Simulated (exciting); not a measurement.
# Mg3ZnO4: the Mg K edge from the Bethe–Salpeter equation, part 2 of 3

Aim: the Mg K absorption edge of Mg3ZnO4 with the electron–hole interaction treated explicitly, and what each term of the kernel does.

exciting sodium; X-ray absorption, core-level Bethe-Salpeter equation, exchange and statically screened direct term, Tamm-Dancoff, all-electron LAPW+lo LDA.

So far. Step 3 (A richer basis for the empty states): Against the first ground state the total energy moves by -11 meV an atom and the gap by -0.02 eV.

## 4. Screening, kernels and BSE for Mg atom 3

The absorber has 2 O at 2.11 Å and 4 O at 2.14 Å (octahedral, site symmetry 4/mmm).

Contents of input.xml:

```
<input>
  <title>Mg3ZnO4</title>
  <structure speciespath="." autormt="false" epslat="1.0e-5">
    <crystal>
      <basevect>5.7186684103 0.0000000000 0.0000000000</basevect>
      <basevect>0.0000000000 5.7186684103 0.0000000000</basevect>
      <basevect>0.0000000000 0.0000000000 16.1632735163</basevect>
    </crystal>
    <species speciesfile="Zn.xml" rmt="2.291">
      <atom coord="0.0000000000 0.0000000000 0.0000000000"/>
    </species>
    <species speciesfile="Mg.xml" rmt="2.240">
      <atom coord="0.5000000000 0.5000000000 0.2495700000"/>
      <atom coord="0.0000000000 0.0000000000 0.5000000000"/>
      <atom coord="0.5000000000 0.5000000000 0.7504300000"/>
    </species>
    <species speciesfile="O.xml" rmt="1.631">
      <atom coord="0.5000000000 0.5000000000 0.5000000000"/>
      <atom coord="0.0000000000 0.0000000000 0.7469200000"/>
      <atom coord="0.5000000000 0.5000000000 0.0000000000"/>
      <atom coord="0.0000000000 0.0000000000 0.2530800000"/>
    </species>
  </structure>
  <groundstate do="skip" xctype="LDA_PW" ngridk="5 5 2" rgkmax="6.5" gmaxvr="14" nempty="8" swidth="0.001" maxscl="100" epsengy="1e-5"/>
  <xs xstype="BSE" ngridk="4 4 2" ngridq="4 4 2" vkloff="0.097 0.273 0.493" rgkmax="6.5" nempty="32" gqmax="3" lmaxapwwf="5" lmaxemat="2" broad="0.01654" tevout="true">
    <energywindow intv="45.446 47.063" points="440"/>
    <screening screentype="full" nempty="55"/>
    <BSE xas="true" xasspecies="2" xasatom="2" xasedge="K" bsetype="singlet" nstlxas="1 28"/>
    <qpointset>
      <qpoint>0 0 0</qpoint>
    </qpointset>
    <plan>
      <doonly task="xsgeneigvec"/>
      <doonly task="writepmatxs"/>
      <doonly task="scrgeneigvec"/>
      <doonly task="scrwritepmat"/>
      <doonly task="screen"/>
      <doonly task="scrcoulint"/>
      <doonly task="exccoulint"/>
    </plan>
  </xs>
</input>
```

Contents of input.xml for the last start (plan only):

```
  <plan>
    <doonly task="bse"/>
  </plan>
```

Run with:

```sh
$ OMP_NUM_THREADS=1 mpirun -n 4 exciting
$ OMP_NUM_THREADS=4 exciting
```

Numbers of over 12 decimals in the logs are rounded to 6 here.

What it wrote:

```text
| EXCITING SODIUM started for task xsgeneigvec ( 301)                          =
One-shot GS runs for BSE calculations
One-shot GS runs for k+qmt/2 grids
Info(xsgeneigvec): Generating eigenvectors for Q-point      1
Info(xsgeneigvec): Generation of eigenvectors finished
| EXCITING SODIUM started for task writepmatxs ( 320)                          =
Info(writepmatxs): Momentum matrix elements finished
| EXCITING SODIUM started for task scrgeneigvec ( 401)                         =
One-shot GS runs for BSE calculations
One-shot GS runs for k+qmt/2 grids
Info(xsgeneigvec): Generating eigenvectors for Q-point      1
Using screening GS parameters.
Info(xsgeneigvec): Generation of eigenvectors finished
| EXCITING SODIUM started for task scrwritepmat ( 420)                         =
Info(writepmatxs): Momentum matrix elements finished
Info(scrwritepmat): Momentum matrix elements for screening finished
| EXCITING SODIUM started for task screen ( 430)                               =
Info(screenlauncher): Calculating screening for unshifted q-grid.
Info(screenlauncher): Number of q points:      12
Info(screenlauncher): lowest (partially)  unoccupied state:     37
Info(screenlauncher): highest (partially) occupied state  :     36
Info(screenlauncher): number of occupied states considered:   36
Info(screenlauncher): number of unoccupied states considered:   56
Info(screenlauncher): Starting loop over q-points
Info(screenlauncher): Screening for unshifted q-grid finished
Info(screenlauncher): Screening finished
| EXCITING SODIUM started for task scrcoulint ( 440)                           =
Info(scrcoulintlauncher): Setting up screened Coulomb interaction matrix W.
Info(scrcoulintlauncher): Using momentum transfer vectors from list :   1 to  1
Info(scrcoulintlauncher): Calculating screened Coulomb interaction matrix W
Info(scrcoulintlauncher): Momentum transfer list index: iqmt=  1
Info(scrcoulintlauncher): Momentum transfer: vqmtl=   0.000   0.000   0.000
Info(scrcoulintlauncher): Calculating RR block of W
Info(scrcoulint): Inspecting occupations...
Info(setranges_modxs): Number of non-reduced k-points:       32
Info(setranges_modxs): Number of states considered:       69
Info(setranges_modxs): Number of (partially) occupied states:        2
Info(setranges_modxs): Highest (partially) occupied states:       36
Info(setranges_modxs): Number of (partially) unoccupied states:       33
Info(setranges_modxs): Lowest (partially) unoccupied states:       37
Info(scrcoulint): Selecting transitions...
Info(select_transitions): Inspecting transitions in the  band interval:
  lowest occupied state:   1
  highest occupied state:   2
  lowest unoccupied state:  37
  highest unoccupied state:  64
  Opening gap with a scissor of:      0.000/H      0.000/eV
Info(select_transitions): Number of participating transitions:    1792
Info(scrcoulint): Size of file SCCLI will be about     0.024673 GB
Info(scrcoulint): Using q-grid
Info(scrcoulint): Number of reduced q-points:     12
Info(scrcoulint): Number of non-reduced q-points:     32
Info(scrcoulint): Calculating W(G1,G2,qr) fourier coefficients
Info(scrcoulint): Calculating W matrix elements
Info(scrcoulintlauncher): Screened coulomb interaction finished for iqmt=   1
| EXCITING SODIUM started for task exccoulint ( 441)                           =
Info(exccoulintlauncher): Setting up exchange interaction matrix V.
Info(exccoulintlauncher): Using momentum transfer vectors from list :   1 to  1
Info(exccoulintlauncher):Calculating exchange interaction matrix V
Info(exccoulintlauncher): Momentum transfer list index: iqmt=  1
Info(exccoulintlauncher): Momentum transfer: vqmtl=   0.000   0.000   0.000
Info(exccoulintlauncher): Calculating RR block of V
Info(exccoulint): Inspecting occupations...
Info(setranges_modxs): Number of non-reduced k-points:       32
Info(setranges_modxs): Number of states considered:       69
Info(setranges_modxs): Number of (partially) occupied states:        2
Info(setranges_modxs): Highest (partially) occupied states:       36
Info(setranges_modxs): Number of (partially) unoccupied states:       33
Info(setranges_modxs): Lowest (partially) unoccupied states:       37
Info(exccoulint): Selecting transitions...
Info(select_transitions): Inspecting transitions in the  band interval:
  lowest occupied state:   1
  highest occupied state:   2
  lowest unoccupied state:  37
  highest unoccupied state:  64
  Opening gap with a scissor of:      0.000/H      0.000/eV
Info(select_transitions): Number of participating transitions:    1792
Info(exccoulint): Size of file EXCLI will be about     0.024673 GB
Info(exccoulint): Generating plane wave matrix elements for momentum transfer iqmt=   1
  Timing (in seconds)	   :     238.375
Info(exccoulint): Generating V matrix elements
Info(exccoulint): Zeroing Coulomb potential at G+qmt index:  1
Info(exccoulintlauncher): Exchange interaction finished for iqmt=   1
| EXCITING SODIUM started for task bse ( 445)                                  =
Info(bselauncher): Init time:    0.907108
Info(bselauncher): Setting up and diagonalizing BSE Hamiltonian.
Info(bselauncher): Using momentum transfer vectors from list :   1 to  1
Info(bselauncher): Distributing qmt-points over   1 processes.
Info(bselauncher): BSE type: singlet
Info(bselauncher): Momentum transfer list index: iqmt=  1
Info(bselauncher): Momentum transfer: vqmtl=   0.000   0.000   0.000
Info(bse): Inspecting occupations...
Info(setranges_modxs): Number of non-reduced k-points:       32
Info(setranges_modxs): Number of states considered:       69
Info(setranges_modxs): Number of (partially) occupied states:        2
Info(setranges_modxs): Highest (partially) occupied states:       36
Info(setranges_modxs): Number of (partially) unoccupied states:       33
Info(setranges_modxs): Lowest (partially) unoccupied states:       37
Info(select_transitions): Inspecting transitions in the  band interval:
  lowest occupied state:   1
  highest occupied state:   2
  lowest unoccupied state:  37
  highest unoccupied state:  64
  Opening gap with a scissor of:      0.000/H      0.000/eV
Info(select_transitions): Number of participating transitions:    1792
Info(bse): Selecting transitions...
Info(bse):bsegap (eV):  1249.197098
Info(bse): Assembling BSE matrix
  RR/RA blocks of global BSE-Hamiltonian:
  Size of the Hamiltonian:    1792
  Number of k-points:      32
  Distributing matrix to   1 processes
  Local matrix shape   1792 x  1792
Info(bse): max local RAM needed for BSE matrices ~     0.047852 GB
Info(setup_bse_block): Setting up RR part of hamiltonian
Info(setup_bse_block): Singlet spin state
Info(bse): Diagonalizing RR Hamiltonian (TDA)
Info(bse): Invoking Lapack routine ZHEEVR
      1792 eigen solutions found in the interval:
         i1=       1 i2=    1792
Info(bse): Writing excition energies and oscillator strengths to text file.
Info(makespectrum_dist): Making spectrum using formula for coupling with time reversed AR basis.
Info(makespectrum_dist): Using formalism for vanishing momentum transfer.
Info(writederived): Writing quantities derived from the macroscopic dielectric function.
Info(bselauncher): Spectrum finished for iqmt=  1
Info(bselauncher): All done for BSE type singlet
```

Elapsed: 9.2 min, on 4 MPI ranks of Arm Neoverse V1, shared host.

Wall time by task: xsgeneigvec 11 s, writepmatxs 7.5 s, scrgeneigvec 10 s, scrwritepmat 5.8 s, screen 2.5 min, scrcoulint 1.9 min, exccoulint 4.1 min, bse 4.2 s.

The Mg K spectrum of Mg atom 3 (energy from the Kohn–Sham onset, core level to the lowest empty state found on the meshes used, 1248.65 eV; the ground-state mesh sets it, and the shifted mesh has its lowest transition 0.55 eV above it; Im ε scaled to the maximum of the singlet run; cut below the end of the band set):

```
E (eV)  isotropic  ε ⊥ c  ε ∥ c
  -2.0       0.02   0.02   0.02
  -1.5       0.02   0.02   0.03
  -1.0       0.03   0.03   0.03
  -0.5       0.04   0.03   0.05
   0.0       0.05   0.04   0.08
   0.5       0.07   0.06   0.10
   1.0       0.11   0.09   0.15
   1.5       0.18   0.15   0.25
   2.0       0.33   0.30   0.40
   2.5       0.61   0.65   0.52
   3.0       0.69   0.72   0.63
   3.5       0.61   0.66   0.50
   4.0       0.60   0.69   0.40
   4.5       0.54   0.59   0.43
   5.0       0.49   0.50   0.48
   5.5       0.47   0.44   0.52
   6.0       0.43   0.40   0.49
   6.5       0.51   0.53   0.46
   7.0       0.61   0.63   0.56
   7.5       0.71   0.74   0.65
   8.0       0.80   0.76   0.87
   8.5       0.76   0.64   1.00
   9.0       0.67   0.68   0.65
   9.5       0.66   0.70   0.58
  10.0       0.74   0.76   0.68
  10.5       0.79   0.86   0.65
  11.0       0.69   0.71   0.64
  11.5       0.53   0.53   0.54
  12.0       0.40   0.32   0.56
  12.5       0.32   0.22   0.53
  13.0       0.22   0.17   0.30
  13.5       0.17   0.16   0.20
  14.0       0.17   0.16   0.18
  14.5       0.18   0.19   0.18
  15.0       0.19   0.20   0.18
  15.5       0.18   0.16   0.21
  16.0       0.16   0.14   0.22
  16.5       0.15   0.12   0.19
  17.0       0.15   0.13   0.20
  17.5       0.16   0.13   0.21
  18.0       0.18   0.16   0.21
```

Maxima (height): 2.8 eV (0.72), 8.0 eV (0.80), 10.3 eV (0.82) and 14.8 eV (0.20).

The Hamiltonian has 1792 rows. The lowest groups of eigenvalues and the brightest ones, on the scale above (the program counts from the shifted mesh's onset, 0.55 eV higher). Core spinors bring spin-forbidden partners, so dark means forbidden by spin or by symmetry, and the shifted mesh splits states that symmetry would keep together:

```
energy (eV)  states within 10 meV  relative strength
     -0.251                     2             0.0022
     -0.077                     2              0.038
      0.645                     2              0.014
      0.788                     2              0.045
      1.151                     2             0.0094
      1.338                     2              0.063
      2.616                     2               0.50
      2.728                     4               1.00
      7.776                     4               0.49
      8.310                     2               0.57
     10.163                     2               0.53
     10.250                     2               0.70
     10.401                     2               0.74
```

## 5. Screening, kernels and BSE for Mg atom 2

The absorber has 6 O at 2.13 Å (octahedral, site symmetry 4mm). The screening of the first site is kept.

input.xml, as its differences from that of step 4:

```diff
@@ -25,5 +25,5 @@
   <xs xstype="BSE" ngridk="4 4 2" ngridq="4 4 2" vkloff="0.097 0.273 0.493" rgkmax="6.5" nempty="32" gqmax="3" lmaxapwwf="5" lmaxemat="2" broad="0.01654" tevout="true">
-    <energywindow intv="45.446 47.063" points="440"/>
+    <energywindow intv="45.451 47.068" points="440"/>
     <screening screentype="full" nempty="55"/>
-    <BSE xas="true" xasspecies="2" xasatom="2" xasedge="K" bsetype="singlet" nstlxas="1 28"/>
+    <BSE xas="true" xasspecies="2" xasatom="1" xasedge="K" bsetype="singlet" nstlxas="1 28"/>
     <qpointset>
@@ -32,7 +32,3 @@
     <plan>
-      <doonly task="xsgeneigvec"/>
       <doonly task="writepmatxs"/>
-      <doonly task="scrgeneigvec"/>
-      <doonly task="scrwritepmat"/>
-      <doonly task="screen"/>
       <doonly task="scrcoulint"/>
```

Contents of input.xml for the last start (plan only):

```
  <plan>
    <doonly task="bse"/>
  </plan>
```

What it wrote:

```text
| EXCITING SODIUM started for task writepmatxs ( 320)                          =
Info(writepmatxs): Momentum matrix elements finished
| EXCITING SODIUM started for task scrcoulint ( 440)                           =
Info(scrcoulintlauncher): Setting up screened Coulomb interaction matrix W.
Info(scrcoulintlauncher): Using momentum transfer vectors from list :   1 to  1
Info(scrcoulintlauncher): Calculating screened Coulomb interaction matrix W
Info(scrcoulintlauncher): Momentum transfer list index: iqmt=  1
[...]
Info(setup_bse_block): Setting up RR part of hamiltonian
Info(setup_bse_block): Singlet spin state
Info(bse): Diagonalizing RR Hamiltonian (TDA)
Info(bse): Invoking Lapack routine ZHEEVR
      1792 eigen solutions found in the interval:
         i1=       1 i2=    1792
Info(bse): Writing excition energies and oscillator strengths to text file.
Info(makespectrum_dist): Making spectrum using formula for coupling with time reversed AR basis.
Info(makespectrum_dist): Using formalism for vanishing momentum transfer.
Info(writederived): Writing quantities derived from the macroscopic dielectric function.
Info(bselauncher): Spectrum finished for iqmt=  1
Info(bselauncher): All done for BSE type singlet
```

Elapsed: 6.2 min, on 4 MPI ranks.

The Mg K spectrum of Mg atom 2 (energy from the Kohn–Sham onset, core level to the lowest empty state found on the meshes used, 1248.78 eV; the ground-state mesh sets it, and the shifted mesh has its lowest transition 0.55 eV above it; Im ε scaled to the maximum of the singlet run; cut below the end of the band set):

```
E (eV)  isotropic  ε ⊥ c  ε ∥ c
  -1.5       0.02   0.02   0.02
  -1.0       0.03   0.03   0.03
  -0.5       0.04   0.04   0.04
   0.0       0.05   0.05   0.05
   0.5       0.07   0.08   0.07
   1.0       0.12   0.12   0.12
   1.5       0.20   0.19   0.22
   2.0       0.33   0.33   0.33
   2.5       0.59   0.64   0.49
   3.0       0.70   0.76   0.58
   3.5       0.58   0.57   0.59
   4.0       0.59   0.54   0.68
   4.5       0.58   0.55   0.65
   5.0       0.59   0.58   0.62
   5.5       0.62   0.65   0.56
   6.0       0.60   0.62   0.56
   6.5       0.66   0.64   0.69
   7.0       0.72   0.70   0.75
   7.5       0.67   0.66   0.69
   8.0       0.68   0.67   0.70
   8.5       0.67   0.64   0.72
   9.0       0.66   0.66   0.66
   9.5       0.73   0.74   0.70
  10.0       0.91   0.89   0.96
  10.5       0.85   0.87   0.82
  11.0       0.51   0.51   0.52
  11.5       0.35   0.37   0.32
  12.0       0.28   0.29   0.26
  12.5       0.22   0.23   0.20
  13.0       0.18   0.18   0.18
  13.5       0.16   0.16   0.17
  14.0       0.15   0.15   0.13
  14.5       0.15   0.16   0.13
  15.0       0.15   0.16   0.12
  15.5       0.14   0.15   0.12
  16.0       0.14   0.14   0.14
  16.5       0.13   0.14   0.13
  17.0       0.14   0.14   0.14
  17.5       0.13   0.13   0.13
  18.0       0.15   0.16   0.13
```

Maxima (height): 2.8 eV (0.72), 4.2 eV (0.60), 5.4 eV (0.62), 7.0 eV (0.72), 8.2 eV (0.69) and 10.2 eV (1.00).

The Hamiltonian has 1792 rows. The lowest groups of eigenvalues and the brightest ones, on the scale above (the program counts from the shifted mesh's onset, 0.55 eV higher). Core spinors bring spin-forbidden partners, so dark means forbidden by spin or by symmetry, and the shifted mesh splits states that symmetry would keep together:

```
energy (eV)  states within 10 meV  relative strength
     -0.382                     2             0.0050
      0.029                     2             0.0092
      0.491                     2              0.038
      0.907                     2             0.0084
      1.012                     2              0.048
      1.356                     2              0.076
      2.604                     2               0.71
      2.800                     2               1.00
      4.305                     4               0.61
     10.185                     2               0.90
     10.242                     2               0.55
     10.282                     2               0.94
     10.325                     2               0.70
```

## 6. Independent particles

input.xml, as its differences from that of step 5:

```diff
@@ -27,3 +27,3 @@
     <screening screentype="full" nempty="55"/>
-    <BSE xas="true" xasspecies="2" xasatom="1" xasedge="K" bsetype="singlet" nstlxas="1 28"/>
+    <BSE xas="true" xasspecies="2" xasatom="1" xasedge="K" bsetype="IP" nstlxas="1 28"/>
     <qpointset>
@@ -32,5 +32,3 @@
     <plan>
-      <doonly task="writepmatxs"/>
-      <doonly task="scrcoulint"/>
-      <doonly task="exccoulint"/>
+      <doonly task="bse"/>
     </plan>
```

Run with:

```sh
$ OMP_NUM_THREADS=4 exciting
```

What it wrote:

```text
| EXCITING SODIUM started for task bse ( 445)                                  =
Info(bselauncher): Init time:    0.869652
Info(bselauncher): Setting up and diagonalizing BSE Hamiltonian.
Info(bselauncher): Using momentum transfer vectors from list :   1 to  1
Info(bselauncher): Distributing qmt-points over   1 processes.
Info(bselauncher): BSE type: IP
Info(bselauncher): Momentum transfer list index: iqmt=  1
Info(bselauncher): Momentum transfer: vqmtl=   0.000   0.000   0.000
Info(bse): Inspecting occupations...
Info(setranges_modxs): Number of non-reduced k-points:       32
[...]
highest unoccupied state:  64
  Opening gap with a scissor of:      0.000/H      0.000/eV
Info(select_transitions): Number of participating transitions:    1792
Info(bse): Selecting transitions...
Info(bse):bsegap (eV):  1249.325875
Info(bse): IP requested, nothing much to do
Info(bse): Writing excition energies and oscillator strengths to text file.
Info(makespectrum_dist): Making spectrum using formula for coupling with time reversed AR basis.
Info(makespectrum_dist): Using formalism for vanishing momentum transfer.
Info(writederived): Writing quantities derived from the macroscopic dielectric function.
Info(bselauncher): Spectrum finished for iqmt=  1
Info(bselauncher): All done for BSE type IP
```

Wall time 1.5 s (4 threads).

Maxima (height): 9.3 eV (0.39) and 13.2 eV (1.24). The spectrum differs from the singlet run by 97 % r.m.s. Moving the earlier curve by +5.4 eV leaves 47 %. The highest maximum lies at 13.2 eV (1.24), against 10.2 eV (1.00).

## 7. Exchange alone

input.xml, as its differences from that of step 6:

```diff
@@ -27,3 +27,3 @@
     <screening screentype="full" nempty="55"/>
-    <BSE xas="true" xasspecies="2" xasatom="1" xasedge="K" bsetype="IP" nstlxas="1 28"/>
+    <BSE xas="true" xasspecies="2" xasatom="1" xasedge="K" bsetype="RPA" nstlxas="1 28"/>
     <qpointset>
```

Run with:

```sh
$ OMP_NUM_THREADS=4 exciting
```

What it wrote:

```text
| EXCITING SODIUM started for task bse ( 445)                                  =
Info(bselauncher): Init time:    0.873393
Info(bselauncher): Setting up and diagonalizing BSE Hamiltonian.
Info(bselauncher): Using momentum transfer vectors from list :   1 to  1
Info(bselauncher): Distributing qmt-points over   1 processes.
Info(bselauncher): BSE type: RPA
Info(bselauncher): Momentum transfer list index: iqmt=  1
Info(bselauncher): Momentum transfer: vqmtl=   0.000   0.000   0.000
Info(bse): Inspecting occupations...
Info(setranges_modxs): Number of non-reduced k-points:       32
[...]
Info(setup_bse_block): Setting up RR part of hamiltonian
Info(setup_bse_block): Using RPA approximation
Info(bse): Diagonalizing RR Hamiltonian (TDA)
Info(bse): Invoking Lapack routine ZHEEVR
      1792 eigen solutions found in the interval:
         i1=       1 i2=    1792
Info(bse): Writing excition energies and oscillator strengths to text file.
Info(makespectrum_dist): Making spectrum using formula for coupling with time reversed AR basis.
Info(makespectrum_dist): Using formalism for vanishing momentum transfer.
Info(writederived): Writing quantities derived from the macroscopic dielectric function.
Info(bselauncher): Spectrum finished for iqmt=  1
Info(bselauncher): All done for BSE type RPA
```

It took 6 s on 4 threads.

Maxima (height): 9.3 eV (0.39) and 13.2 eV (1.25). The spectrum is that of the independent-particle run within 1 %.

(Part 2 of 3 ends here.)

[Banner, clock and machine lines of the logs are left out without a mark of their own.]

[Logs are printed without paths, hosts, clocks, repeated set-up lines and the standing remarks that a program may print on its own settings, such as how far it seeks lower states.]

[Hosts, paths, dates, database ids (printed as entryN), source tags and the programs' standing remarks are cut or masked in the printed files.]
